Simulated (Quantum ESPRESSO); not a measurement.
# How biaxial strain moves the moments of NaCrO2

Wanted: the trend of the moments of NaCrO2 with biaxial strain.

Program: Quantum ESPRESSO 7.5. Level of theory: PBE with U = 3.5 eV on Cr d (ortho-atomic projectors); plane waves with GBRV 1.5 PBE potentials, no spin-orbit coupling. Results are calculated unless marked as measured.

Report form: the programs' logs are mostly left out.

**1. Set-up**

It takes space group R-3m (No. 166, trigonal). Conventional cell: a = 2.973 Å, b = 2.973 Å, c = 15.965 Å, α = 90.00°, β = 90.00°, γ = 120.00°. Na has 6 O at 2.35 Å nearest. Cr has 6 O at 2.01 Å nearest. Nearest to O lie 3 Cr at 2.01 Å and 3 Na at 2.35 Å. Farther neighbours and most contacts between anions are not listed.

The cell comes from Materials Project 2023-11-01, a database of computed structures, and need not be the stable phase.

**2. Biaxial 0.96, ferro +**

Lengths in the Cartesian xy plane scale by the factor; z is kept. Atoms keep their fractional places. Seeded atoms are those given a starting moment.

Input file pw.in:

```
&CONTROL
  calculation = 'scf'
  prefix = 'pwscf'
  outdir = './tmp'
  pseudo_dir = './pseudo'
  disk_io = 'nowf'
  tprnfor = .true.
  tstress = .true.
/
&SYSTEM
  ibrav = 0
  celldm(1) = 8
  nat = 4
  ntyp = 3
  ecutwfc = 40
  ecutrho = 280
  nbnd = 27
  occupations = 'smearing'
  smearing = 'fd'
  degauss = 0.00367493
  nspin = 2
  starting_magnetization(1) = 0
  starting_magnetization(2) = 0.2143
  starting_magnetization(3) = 0
/
&ELECTRONS
  conv_thr = 8d-09
  electron_maxstep = 150
  mixing_beta = 0.3
/
ATOMIC_SPECIES
Na     22.9898 na_pbe_v1.5.uspp.F.UPF
Cr     51.9961 cr_pbe_v1.5.uspp.F.UPF
O      15.9990 o_pbe_v1.2.uspp.F.UPF
CELL_PARAMETERS alat
   0.3370326543270    0.1945859305322    1.2570930612542
  -0.3370326543270    0.1945859305322    1.2570930612542
   0.0000000000000   -0.3891718610644    1.2570930612542
ATOMIC_POSITIONS crystal
Na      0.5000000000    0.5000000000    0.5000000000
Cr      0.0000000000    0.0000000000    0.0000000000
O       0.2671962800    0.2671962800    0.2671962800
O       0.7328037200    0.7328037200    0.7328037200
K_POINTS automatic
8 8 8 0 0 0
HUBBARD {ortho-atomic}
U Cr-3d 3.5000
```

On the command line:

```bash
$ OMP_NUM_THREADS=1 mpirun -n 4 pw.x -nk 4 -in pw.in > pw.out
```

Wall time 68 s (4 MPI ranks of Arm Neoverse V1, shared host); peak memory 0.55 GiB; 4.5 min of CPU time.

Spin moment in the atom's sphere by atom:

```csv
atom,spin moment in the atom's sphere (μB)
Na1,0.00
Cr2,2.44
O3,0.01
O4,0.01
```

Read from the output:

| Quantity | Value |
| --- | --- |
| smearing term TS | 2.74e-15 eV |
| pressure | 26.89 GPa |
| magnetization | 3 μB |
| absolute magnetization | 3.078 μB |
| final state | ferromagnetic |

**3. Biaxial 0.96, antiferro q=(1/2,1/2,1/2) +-**

The wavevector q is in fractions of the reciprocal vectors of the crystal's primitive cell, as the cells of these inputs are built from it; moments change sign between cells as cos(2π q·R).

Input file pw.in:

```
&CONTROL
  calculation = 'scf'
  prefix = 'pwscf'
  outdir = './tmp'
  pseudo_dir = './pseudo'
  disk_io = 'nowf'
  tprnfor = .true.
  tstress = .true.
/
&SYSTEM
  ibrav = 0
  celldm(1) = 8
  nat = 8
  ntyp = 4
  ecutwfc = 40
  ecutrho = 280
  nbnd = 47
  occupations = 'smearing'
  smearing = 'fd'
  degauss = 0.00367493
  nspin = 2
  starting_magnetization(1) = 0
  starting_magnetization(2) = 0.2143
  starting_magnetization(3) = -0.2143
  starting_magnetization(4) = 0
/
&ELECTRONS
  conv_thr = 1.6d-08
  electron_maxstep = 150
  mixing_beta = 0.3
/
ATOMIC_SPECIES
Na     22.9898 na_pbe_v1.5.uspp.F.UPF
Cr1    51.9961 cr_pbe_v1.5.uspp.F.UPF
Cr2    51.9961 cr_pbe_v1.5.uspp.F.UPF
O      15.9990 o_pbe_v1.2.uspp.F.UPF
CELL_PARAMETERS alat
   0.6740653086540    0.3891718610644    2.5141861225084
   0.0000000000000    0.3891718610644    2.5141861225084
   0.3370326543270   -0.1945859305322    2.5141861225084
ATOMIC_POSITIONS crystal
Na      0.7500000000    0.5000000000    0.5000000000
Na      0.2500000000    0.5000000000    0.5000000000
Cr1     0.0000000000    0.0000000000    0.0000000000
Cr2     0.5000000000    0.0000000000    0.0000000000
O       0.8664018600    0.2671962800    0.2671962800
O       0.3664018600    0.2671962800    0.2671962800
O       0.6335981400    0.7328037200    0.7328037200
O       0.1335981400    0.7328037200    0.7328037200
K_POINTS automatic
4 8 8 0 0 0
HUBBARD {ortho-atomic}
U Cr1-3d 3.5000
U Cr2-3d 3.5000
```

The job ended after 11 min (4 MPI ranks; peak memory 2.6 GiB; 44 min of CPU time).

Spin moment in the atom's sphere by atom:

```csv
atom,spin moment in the atom's sphere (μB)
Na1,0.00
Na2,0.00
Cr3,2.44
Cr4,-2.44
O5,-0.01
O6,0.01
O7,0.01
O8,-0.01
```

Numbers from this step:

* smearing term TS: 1.94e-14 eV
* pressure: 26.85 GPa
* magnetization: 0 μB
* absolute magnetization: 6.146 μB
* final state: antiferromagnetic

**4. Biaxial 0.96, no spin polarisation**

Input file pw.in:

```
&CONTROL
  calculation = 'scf'
  prefix = 'pwscf'
  outdir = './tmp'
  pseudo_dir = './pseudo'
  disk_io = 'nowf'
  tprnfor = .true.
  tstress = .true.
/
&SYSTEM
  ibrav = 0
  celldm(1) = 8
  nat = 4
  ntyp = 3
  ecutwfc = 40
  ecutrho = 280
  nbnd = 26
  occupations = 'smearing'
  smearing = 'fd'
  degauss = 0.00367493
/
&ELECTRONS
  conv_thr = 8d-09
  electron_maxstep = 150
  mixing_beta = 0.3
/
ATOMIC_SPECIES
Na     22.9898 na_pbe_v1.5.uspp.F.UPF
Cr     51.9961 cr_pbe_v1.5.uspp.F.UPF
O      15.9990 o_pbe_v1.2.uspp.F.UPF
CELL_PARAMETERS alat
   0.3370326543270    0.1945859305322    1.2570930612542
  -0.3370326543270    0.1945859305322    1.2570930612542
   0.0000000000000   -0.3891718610644    1.2570930612542
ATOMIC_POSITIONS crystal
Na      0.5000000000    0.5000000000    0.5000000000
Cr      0.0000000000    0.0000000000    0.0000000000
O       0.2671962800    0.2671962800    0.2671962800
O       0.7328037200    0.7328037200    0.7328037200
K_POINTS automatic
8 8 8 0 0 0
HUBBARD {ortho-atomic}
U Cr-3d 3.5000
```

Run time: 44 s. Hardware: 4 MPI ranks; peak memory 0.37 GiB.

Numbers from this step:

```yaml
smearing_term_ts: 0.03040 eV
pressure: 17.39 GPa
final_state: non-magnetic (no spin polarisation)
```

**5. Biaxial 1.04, ferro +**

pw.in, as its differences from that of step 4:

```diff
@@ -16,3 +16,3 @@
   ecutrho = 280
-  nbnd = 26
+  nbnd = 27
   occupations = 'smearing'
@@ -20,2 +20,6 @@
   degauss = 0.00367493
+  nspin = 2
+  starting_magnetization(1) = 0
+  starting_magnetization(2) = 0.2143
+  starting_magnetization(3) = 0
 /
@@ -31,5 +35,5 @@
 CELL_PARAMETERS alat
-   0.3370326543270    0.1945859305322    1.2570930612542
-  -0.3370326543270    0.1945859305322    1.2570930612542
-   0.0000000000000   -0.3891718610644    1.2570930612542
+   0.3651187088543    0.2108014247432    1.2570930612542
+  -0.3651187088543    0.2108014247432    1.2570930612542
+   0.0000000000000   -0.4216028494865    1.2570930612542
 ATOMIC_POSITIONS crystal
```

Run time: 76 s. Hardware: 4 MPI ranks; peak memory 0.48 GiB; 5 min of CPU time.

Numbers from this step:

| Property | Result |
| --- | --- |
| smearing term TS | 1.42e-13 eV |
| pressure | -4.621 GPa |
| magnetization | 3 μB |
| absolute magnetization | 3.264 μB |
| final state | ferromagnetic |
| largest moment | 2.610 μB |

**6. An input with a fault**

One input was spoiled on purpose, to see how the program answers.

pw.in, as its differences from that of step 5:

```diff
@@ -11,3 +11,2 @@
   ibrav = 0
-  celldm(1) = 8
   nat = 4
@@ -21,2 +20,3 @@
   nspin = 2
+  noncolin = .true.
   starting_magnetization(1) = 0
@@ -27,3 +27,3 @@
   conv_thr = 8d-09
-  electron_maxstep = 150
+  electron_maxstep = 75
   mixing_beta = 0.3
@@ -34,6 +34,6 @@
 O      15.9990 o_pbe_v1.2.uspp.F.UPF
-CELL_PARAMETERS alat
-   0.3651187088543    0.2108014247432    1.2570930612542
-  -0.3651187088543    0.2108014247432    1.2570930612542
-   0.0000000000000   -0.4216028494865    1.2570930612542
+CELL_PARAMETERS angstrom
+   1.4862500000    0.8580870000    5.3218000000
+  -1.4862500000    0.8580870000    5.3218000000
+   0.0000000000   -1.7161740000    5.3218000000
 ATOMIC_POSITIONS crystal
```

The job ended after 0.49 s (4 MPI ranks; peak memory 0.05 GiB).

The input was rejected at the start.

The program's message: “iosys (1): noncolin .and. nspin==2 are conflicting flags”

The fault put into the input: nspin and noncolin together.

**7. All points**

The runs not shown differ from these in the moved quantity alone.

States, by row:

```csv
biaxial,ferro +,"antiferro q=(1/2,1/2,1/2) +-",no spin polarisation
0.96,ferromagnetic,antiferromagnetic,non-magnetic
0.98,ferromagnetic,antiferromagnetic,non-magnetic
1,ferromagnetic,antiferromagnetic,non-magnetic
1.02,ferromagnetic,antiferromagnetic,non-magnetic
1.04,ferromagnetic,antiferromagnetic,non-magnetic
```

Largest site moment against biaxial:

```csv
biaxial (factor),ferro + (μB),"antiferro q=(1/2,1/2,1/2) +- (μB)"
0.9600,2.44,2.44
0.9800,2.48,2.48
1.0000,2.52,2.52
1.0200,2.57,2.57
1.0400,2.61,2.61
```

The energy less that of the parallel start by biaxial; values in meV a seeded atom:

```csv
biaxial (factor),"antiferro q=(1/2,1/2,1/2) +-",no spin polarisation
0.9600,-0.125,2814
0.9800,-0.117,2949
1.0000,0.00799,3059
1.0200,0.0519,3149
1.0400,-0.0513,3222
```

The energy over the lowest by biaxial; values in meV an atom:

```csv
biaxial (factor),ferro +,"antiferro q=(1/2,1/2,1/2) +-",no spin polarisation
0.9600,115,115,818
0.9800,50.3,50.3,788
1.0000,13.3,13.4,778
1.0200,0,0.0130,787
1.0400,7.06,7.05,813
```

**8. Outcome**

| Property | Result |
| --- | --- |
| moment, parallel start | 2.44 to 2.61 μB |
| states met from these starts | antiferromagnetic and ferromagnetic |

What this shows: The moment of the parallel start goes from 2.44 μB at 0.96 to 2.61 μB at 1.04. The net moment of the cell goes from 3 to 3 μB. The radius of the spheres follows the nearest distance, so part of the change of the site moments is the spheres'. The largest moment of the start antiferro q=(1/2,1/2,1/2) +- lies between 2.44 and 2.61 μB.

[Logs and program files are shortened in this print: banners, set-up blocks, solver, clock and traceback lines can be left out without a mark of their own.]

[Logs are printed without paths, hosts, clocks, repeated set-up lines and the standing remarks that a program may print on its own settings, such as how far it seeks lower states.]

[Hosts, paths, dates, database ids (printed as entryN), source tags and the programs' standing remarks are cut or masked in the printed files.]

[Where a cell is said to come from a database of computed structures, the database is the Materials Project.]
